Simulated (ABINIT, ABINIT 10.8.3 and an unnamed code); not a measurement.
# Do two plane-wave codes agree on Sr2SiS4 (P2_1/m)?

At matched settings, how closely do two programs agree for Sr2SiS4 (P2_1/m)?

Main program and level: ABINIT 10.8.3 and the unnamed code; LDA and many-body steps on it, plane waves.

## (1) The starting structure

The structure is monoclinic, space group P2_1/m (No. 11). Conventional cell: a = 6.609 Å, b = 6.660 Å, c = 8.262 Å, α = 90.00°, β = 108.22°, γ = 90.00°. Sr has 9 S at 2.96 to 3.80 Å and 4 Si at 3.51 to 3.93 Å nearest. Sr has 8 S at 3.04 to 3.46 Å and 3 Si at 3.71 to 3.89 Å nearest. Si has 4 S at 2.12 to 2.13 Å and 7 Sr at 3.51 to 3.93 Å nearest. Nearest to S lie 1 Si at 2.12 Å and 5 Sr at 3.03 to 3.80 Å. Nearest to S lie 1 Si at 2.13 Å and 4 Sr at 2.96 to 3.46 Å. Nearest to S lie 1 Si at 2.12 Å and 4 Sr at 3.01 to 3.13 Å. Farther neighbours and most contacts between anions are not listed.

The cell and positions are those that the Materials Project relaxed with its own functionals (PBE, PBE+U or r2SCAN), kept fixed.

## (2) Empty states on the mesh, 2×2×2 mesh, 644 bands

This step: ABINIT 10.8.3; DFT, LDA, plane waves, norm-conserving pseudopotentials.

The sums over transitions need many empty states on a uniform mesh; this step solves for them.

run.abi reads:

```
acell 3*1.0 Angstrom
rprim 
  6.608739210500 0.000000000000 -0.000000000000
  0.000000000000 6.659542380000 0.000000000000
  -2.582748258700 0.000000000000 7.848229828000
ntypat 3
znucl 38 14 16
natom 14
typat 1 1 1 1 2 2 3 3 3 3 3 3 3 3
xred 
  0.283671200000 0.750000000000 0.951809120000
  0.716328800000 0.250000000000 0.048190880000
  0.224829900000 0.750000000000 0.429263770000
  0.775170100000 0.250000000000 0.570736230000
  0.721301030000 0.750000000000 0.796846200000
  0.278698970000 0.250000000000 0.203153800000
  0.886453430000 0.750000000000 0.061575940000
  0.113546570000 0.250000000000 0.938424060000
  0.916900480000 0.750000000000 0.635667980000
  0.083099520000 0.250000000000 0.364332020000
  0.510384140000 0.501966720000 0.737248200000
  0.489615860000 0.001966720000 0.262751800000
  0.489615860000 0.498033280000 0.262751800000
  0.510384140000 0.998033280000 0.737248200000
pp_dirpath "pseudos"
pseudos "Sr.upf, Si.upf, S.upf"
ecut 28
ngkpt 2 2 2
nshiftk 1
shiftk 0 0 0
kptopt 1
chksymbreak 0
iscf -2
irdden 1
istwfk *1
nband 644
nbdbuf 58
tolwfr 1e-09
nstep 60
prtvol 0
indata_prefix "in"
outdata_prefix "out"
tmpdata_prefix "tmp"
```

Launch:

```bash
$ OMP_NUM_THREADS=2 mpirun -n 8 abinit run.abi > log
```

Numbers of over 12 decimals in the logs are rounded to 6 here.

What it wrote:

```text
.Version 10.8.3 of ABINIT. v10.8.2 released Aug 2026.

 Symmetries : space group P2_1/m (# 11); Bravais mP (primitive monocl.)
[... echo of the input left out ...]
== DATASET  1 ==================================================================
-   mpi_nproc: 8, omp_nthreads: 2 (-1 if OMP is not activated)

--- !DatasetInfo
iteration_state: {dtset: 1, }
dimensions: {natom: 14, nkpt: 8, mband: 644, nsppol: 1, nspinor: 1, nspden: 1, mpw: 16528, }
cutoff_energies: {ecut:  28.0, pawecutdg:  -1.0, }
[...]
2.84656    2.85125    2.85158    2.85379    2.85923    2.86447    2.86694    2.86953
   2.87020    2.87204    2.87826    2.87920    2.88253    2.88888    2.89202    2.89428
   2.89894    2.90671    2.90850    2.91070
 prteigrs : prtvol=0 or 1, do not print more k-points.

== END DATASET(S) ==============================================================
================================================================================

 -outvars: echo values of variables after computation  --------
            nband         644
             nkpt           8
          spgroup          11
 [... the other variables as echoed above ...]

 Calculation completed.
```

It took 24 min on 8 MPI ranks of Arm Neoverse N1, shared host; peak memory 2.6 GiB; 5.5 h of CPU time.

This step gave:

```yaml
gap: 2.767 eV
k_of_the_valence_top: 0, 0, 0
k_of_the_conduction_bottom: 0.5, 0, 0
least_direct_gap: 2.952 eV
k_points_computed: 8
lowest_point_of_the_top_converged_band_above_the_valence_top: 69.3191 eV
```

On this mesh the gap is 2.767 eV.

The density comes from a self-consistent run that is not shown.

## (3) Screening, 2×2×2 mesh, 267 bands, screening to 114.3 eV

The RPA dielectric matrix is built and inverted for each q.

This step: RPA screening on LDA, plane waves, norm-conserving pseudopotentials.

Edit run.abi of step 2 so:

```diff
@@ -32,10 +32,11 @@
 chksymbreak 0
-iscf -2
-irdden 1
 istwfk *1
-nband 644
-nbdbuf 58
-tolwfr 1e-09
-nstep 60
-prtvol 0
+occopt 1
+irdwfk 1
+optdriver 3
+nband 267
+ecuteps 4.2
+inclvkb 2
+awtr 1
+symchi 1
 indata_prefix "in"
```

Launch:

```bash
$ OMP_NUM_THREADS=1 mpirun -n 16 abinit run.abi > log
```

What it wrote:

```text
.Version 10.8.3 of ABINIT. v10.8.2 released Aug 2026.

 Symmetries : space group P2_1/m (# 11); Bravais mP (primitive monocl.)
[... echo of the input left out ...]
== DATASET  1 ==================================================================
-   mpi_nproc: 16, omp_nthreads: 1 (-1 if OMP is not activated)

--- !DatasetInfo
iteration_state: {dtset: 1, }
dimensions: {natom: 14, nkpt: 8, mband: 267, nsppol: 1, nspinor: 1, nspden: 1, mpw: 16528, }
cutoff_energies: {ecut:  28.0, pawecutdg:  -1.0, }
electrons: {nelect:   9.60000000E+01, charge:   0.00000000E+00, occopt:   1.00000000E+00, tsmear:   1.00000000E-02, }

 SCREENING: Calculation of the susceptibility and dielectric matrices

 Based on a program developped by R.W. Godby, V. Olevano, G. Onida, and L. Reining.
 Incorporated in ABINIT by V. Olevano, G.-M. Rignanese, and M. Torrent.
.Using double precision arithmetic ; gwpc =  8

[... cell and pseudopotentials left out ...]
--------------------------------------------------------------------------------

 ==== K-mesh for the wavefunctions ====
 Number of points in the irreducible wedge :     8
[... list of points left out ...]
 Together with  4 symmetry operations and time-reversal symmetry
 yields     8 points in the full Brillouin Zone.

 ==== Q-mesh for the screening function ====
 Number of points in the irreducible wedge :     8
[... list of points left out ...]
 Together with  4 symmetry operations and time-reversal symmetry
 yields     8 points in the full Brillouin Zone.

 setmesh: FFT mesh size selected  =    45x   48x   54
          total number of points  =       116640

 vcoul_init : cutoff-mode = AUXILIARY_FUNCTION
 q-points for optical limit:   1
     1)      0.000010    0.000020    0.000030

- screening: taking advantage of time-reversal symmetry
- Maximum band index for partially occupied states nbvw = 48
- Remaining bands to be divided among processors   nbcw = 219
- Number of bands treated by each node ~13

 Number of electrons calculated from density =   96.0000; Expected =   96.0000
 average of density, n =  0.041185
 r_s =    1.7963
 omega_plasma =   19.5761 [eV]

 calculating chi0 at frequencies [eV] :
  1    0.000000E+00    0.000000E+00
  2    0.000000E+00    1.957607E+01

--------------------------------------------------------------------------------
  q-point number  1        q = ( 0.000000, 0.000000, 0.000000) [r.l.u.]
--------------------------------------------------------------------------------
[... chi0 elements left out ...]
 For q-point:  0.000010 0.000020 0.000030
  dielectric constant =   4.8591
  dielectric constant without local fields =   5.9158

  Average fulfillment of the sum rule on Im[epsilon] for q-point    1 :     68.37  [%]
[... wings left out ...]
  q-point number  2        q = ( 0.500000, 0.000000, 0.000000) [r.l.u.]
--------------------------------------------------------------------------------
[... chi0 elements left out ...]
  Average fulfillment of the sum rule on Im[epsilon] for q-point    2 :     72.35  [%]

 [... 6 further q-points ...]
```

Run time: 14 min. Hardware: 16 MPI ranks; peak memory 21 GiB.

This step gave:

```
ε∞ with local fields, on this mesh, along the program's q direction : 4.859
the same without local fields                                       : 5.916
plasma frequency                                                    : 19.58 eV
plane waves in the screening matrix                                 : 951
```

Local fields lower ε∞ by 18 %. On a Γ-centred mesh this coarse the value itself is usually too large, while a short band sum pulls it down.

## (4) ABINIT, norm-conserving, Godby-Needs plasmon pole

The self-energy is evaluated for the states that the input lists, and the levels follow from it, in one-shot runs by the linearised quasiparticle equation.

This step: G0W0 on LDA, plane waves, norm-conserving pseudopotentials.

Edit run.abi of step 3 so:

```diff
@@ -35,8 +35,17 @@
 irdwfk 1
-optdriver 3
+optdriver 4
 nband 267
+gwcalctyp 0
+ecutsigx 28
+symsigma 1
+nkptgw 2
+kptgw 
+  0.0000000000 0.0000000000 0.0000000000
+  0.5000000000 0.0000000000 0.0000000000
+bdgw 
+  47 50
+  47 50
 ecuteps 4.2
-inclvkb 2
-awtr 1
-symchi 1
+irdscr 1
+ppmodel 1
 indata_prefix "in"
```

What it wrote:

```text
.Version 10.8.3 of ABINIT. v10.8.2 released Aug 2026.

 Symmetries : space group P2_1/m (# 11); Bravais mP (primitive monocl.)
[... echo of the input left out ...]
== DATASET  1 ==================================================================
-   mpi_nproc: 16, omp_nthreads: 1 (-1 if OMP is not activated)

--- !DatasetInfo
iteration_state: {dtset: 1, }
dimensions: {natom: 14, nkpt: 8, mband: 267, nsppol: 1, nspinor: 1, nspden: 1, mpw: 16528, }
cutoff_energies: {ecut:  28.0, pawecutdg:  -1.0, }
electrons: {nelect:   9.60000000E+01, charge:   0.00000000E+00, occopt:   1.00000000E+00, tsmear:   1.00000000E-02, }

 SIGMA: Calculation of the GW corrections

 Based on a program developped by R.W. Godby, V. Olevano, G. Onida, and L. Reining.
 Incorporated in ABINIT by V. Olevano, G.-M. Rignanese, and M. Torrent.
.Using double precision arithmetic ; gwpc =  8

[... cell and pseudopotentials left out ...]
--------------------------------------------------------------------------------

 ==== K-mesh for the wavefunctions ====
 Number of points in the irreducible wedge :     8
[... list of points left out ...]
 Together with  4 symmetry operations and time-reversal symmetry
 yields     8 points in the full Brillouin Zone.

 ==== Q-mesh for screening function ====
 Number of points in the irreducible wedge :     8
[... list of points left out ...]
 Together with  4 symmetry operations and time-reversal symmetry
 yields     8 points in the full Brillouin Zone.

 vcoul_init : cutoff-mode = AUXILIARY_FUNCTION
 q-points for optical limit:   1
     1)      0.000010    0.000020    0.000030
 setmesh: FFT mesh size selected  =    60x   60x   72
          total number of points  =       259200

 Number of electrons calculated from density =   96.0000; Expected =   96.0000
 average of density, n =  0.041185
 r_s =    1.7963
 omega_plasma =   19.5761 [eV]

 === KS Band Gaps ===
  >>>> For spin  1
   Minimum direct gap =   2.9522 [eV], located at k-point      :   0.5000  0.0000  0.0000
   Fundamental gap    =   2.7666 [eV], Top of valence bands at :   0.0000  0.0000  0.0000
                                       Bottom of conduction at :   0.5000  0.0000  0.0000
 SIGMA fundamental parameters:
 PLASMON POLE MODEL  1
 number of plane-waves for SigmaX                16459
 number of plane-waves for SigmaC and W            951
 number of plane-waves for wavefunctions         16459
 number of bands                                   267
 number of independent spin polarizations            1
 number of spinorial components                      1
 number of k-points in IBZ                           8
 number of q-points in IBZ                           8
 number of symmetry operations                       4
 number of k-points in BZ                            8
 number of q-points in BZ                            8
 number of frequencies for dSigma/dE                 9
 frequency step for dSigma/dE [eV]                0.25
 number of omega for Sigma on real axis              0
 max omega for Sigma on real axis  [eV]           0.00
 zcut for avoiding poles [eV]                     0.10

 EPSILON^-1 parameters (SCR file):
 dimension of the eps^-1 matrix on file            951
 dimension of the eps^-1 matrix used               951
 number of plane-waves for wavefunctions         16459
 number of bands                                   267
 number of q-points in IBZ                           8
 number of frequencies                               2
 number of real frequencies                          1
 number of imag frequencies                          1

 matrix elements of self-energy operator (all in [eV])

 Perturbative Calculation

--- !SelfEnergy_ee
iteration_state: {dtset: 1, }
kpoint     : [   0.000,    0.000,    0.000, ]
spin       : 1
KS_gap     :    3.139
QP_gap     :    4.671
Delta_QP_KS:    1.531
data: !SigmaeeData |
     Band     E0 <VxcDFT>   SigX SigC(E0)      Z dSigC/dE  Sig(E)    E-E0       E
       47   3.591 -12.965 -15.876   2.262   0.786  -0.273 -13.475  -0.510   3.081
       48   3.808 -12.880 -15.746   2.197   0.784  -0.275 -13.405  -0.525   3.283
       49   6.948  -9.881  -5.386  -3.266   0.818  -0.222  -8.875   1.006   7.954
       50   7.243  -9.945  -5.093  -3.272   0.825  -0.212  -8.641   1.305   8.548

--- !SelfEnergy_ee
iteration_state: {dtset: 1, }
kpoint     : [   0.500,    0.000,    0.000, ]
spin       : 1
KS_gap     :    2.952
QP_gap     :    4.696
Delta_QP_KS:    1.744
data: !SigmaeeData |
     Band     E0 <VxcDFT>   SigX SigC(E0)      Z dSigC/dE  Sig(E)    E-E0       E
       47   3.570 -12.732 -15.644   2.241   0.784  -0.275 -13.258  -0.526   3.044
       48   3.623 -13.021 -15.912   2.254   0.786  -0.272 -13.521  -0.501   3.122
       49   6.575  -9.763  -5.121  -3.136   0.825  -0.212  -8.520   1.243   7.818
       50   6.981 -10.009  -5.529  -3.146   0.818  -0.222  -8.918   1.091   8.073

== END DATASET(S) ==============================================================
================================================================================

 -outvars: echo values of variables after computation  --------
           etotal      0.0000000000E+00
            nband         267
             nkpt           8
          spgroup          11
 [... the other variables as echoed above ...]

 Calculation completed.
```

The job ended after 1.7 min (16 MPI ranks; peak memory 14 GiB).

This step gave:

```
G0W0 gap on the points computed              : 4.535 eV
starting gap on the mesh                     : 2.767 eV
k of the valence top                         : 0, 0, 0
k of the conduction bottom                   : 0.5, 0, 0
Z at the valence top                         : 0.784
Z at the conduction bottom                   : 0.825
least direct G0W0 gap on the computed points : 4.671 eV
```

The gap on the mesh goes from 2.77 eV to 4.54 eV, a correction of +1.77 eV.

## (5) Screening, 2×2×2 mesh, 267 bands, screening to 114.3 eV

This step: RPA screening on LDA, plane waves, norm-conserving pseudopotentials.

Edit run.abi of step 4 so:

```diff
@@ -35,17 +35,14 @@
 irdwfk 1
-optdriver 4
+optdriver 3
 nband 267
-gwcalctyp 0
-ecutsigx 28
-symsigma 1
-nkptgw 2
-kptgw 
-  0.0000000000 0.0000000000 0.0000000000
-  0.5000000000 0.0000000000 0.0000000000
-bdgw 
-  47 50
-  47 50
 ecuteps 4.2
-irdscr 1
-ppmodel 1
+inclvkb 2
+awtr 1
+symchi 1
+gwcalctyp 2
+nfreqre 16
+freqremax 40 eV
+nfreqim 8
+spmeth 1
+nomegasf 120
 indata_prefix "in"
```

What it wrote:

```text
.Version 10.8.3 of ABINIT. v10.8.2 released Aug 2026.

 Symmetries : space group P2_1/m (# 11); Bravais mP (primitive monocl.)
[... echo of the input left out ...]
== DATASET  1 ==================================================================
-   mpi_nproc: 16, omp_nthreads: 1 (-1 if OMP is not activated)

--- !DatasetInfo
iteration_state: {dtset: 1, }
dimensions: {natom: 14, nkpt: 8, mband: 267, nsppol: 1, nspinor: 1, nspden: 1, mpw: 16528, }
cutoff_energies: {ecut:  28.0, pawecutdg:  -1.0, }
electrons: {nelect:   9.60000000E+01, charge:   0.00000000E+00, occopt:   1.00000000E+00, tsmear:   1.00000000E-02, }

 SCREENING: Calculation of the susceptibility and dielectric matrices

 Based on a program developped by R.W. Godby, V. Olevano, G. Onida, and L. Reining.
 Incorporated in ABINIT by V. Olevano, G.-M. Rignanese, and M. Torrent.
.Using double precision arithmetic ; gwpc =  8

[... cell and pseudopotentials left out ...]
--------------------------------------------------------------------------------

 ==== K-mesh for the wavefunctions ====
 Number of points in the irreducible wedge :     8
[... list of points left out ...]
 Together with  4 symmetry operations and time-reversal symmetry
 yields     8 points in the full Brillouin Zone.

 ==== Q-mesh for the screening function ====
 Number of points in the irreducible wedge :     8
[... list of points left out ...]
 Together with  4 symmetry operations and time-reversal symmetry
 yields     8 points in the full Brillouin Zone.

 setmesh: FFT mesh size selected  =    45x   48x   54
          total number of points  =       116640

 vcoul_init : cutoff-mode = AUXILIARY_FUNCTION
 q-points for optical limit:   1
     1)      0.000010    0.000020    0.000030

- screening: taking advantage of time-reversal symmetry
- Maximum band index for partially occupied states nbvw = 48
- Remaining bands to be divided among processors   nbcw = 219
- Number of bands treated by each node ~13

 Number of electrons calculated from density =   96.0000; Expected =   96.0000
 average of density, n =  0.041185
 r_s =    1.7963
 omega_plasma =   19.5761 [eV]

 calculating chi0 at frequencies [eV] :
  1    0.000000E+00    0.000000E+00
  2    2.666667E+00    0.000000E+00
  3    5.333333E+00    0.000000E+00
[...]
23    0.000000E+00    4.985685E+01
 24    0.000000E+00    7.019899E+01

--------------------------------------------------------------------------------
  q-point number  1        q = ( 0.000000, 0.000000, 0.000000) [r.l.u.]
--------------------------------------------------------------------------------
[... chi0 elements left out ...]
  [... further frequencies ...]

 No. of calculated frequencies >  15, stop printing
 For q-point:  0.000010 0.000020 0.000030
  dielectric constant =   4.8720
  dielectric constant without local fields =   5.9331

  Average fulfillment of the sum rule on Im[epsilon] for q-point    1 :     68.37  [%]
[... wings left out ...]
  q-point number  2        q = ( 0.500000, 0.000000, 0.000000) [r.l.u.]
--------------------------------------------------------------------------------
[... chi0 elements left out ...]
  [... further frequencies ...]

 No. of calculated frequencies >  15, stop printing
  Average fulfillment of the sum rule on Im[epsilon] for q-point    2 :     72.36  [%]

 [... 6 further q-points ...]
```

Run time: 18 min. Hardware: 16 MPI ranks; peak memory 40 GiB.

Numbers from this step:

```
ε∞ with local fields, on this mesh, along the program's q direction : 4.872
the same without local fields                                       : 5.933
plasma frequency                                                    : 19.58 eV
plane waves in the screening matrix                                 : 951
```

(Continued in part 2 of 3.)

[Paths, hosts, dates, memory and timing lines, banners, echoed tables and standing remarks are left out of the program output.]

[Logs are printed without paths, hosts, clocks, repeated set-up lines and the standing remarks that a program may print on its own settings, such as how far it seeks lower states.]

[Runs of the session that timed out or met a known fault of the program may be left out.]

[Hosts, paths, dates, database ids (printed as entryN), source tags and the programs' standing remarks are cut or masked in the printed files.]

[G0W0 gaps are taken among the corrected bands and points alone; a level outside them can change the order at an edge.]

[Where the unnamed code stands beside ABINIT at settings called matched, ABINIT's density can come from a denser mesh and the files from another edition; pairs whose starting gaps differed by over 0.03 eV were left out, so agreement reads better than it is.]
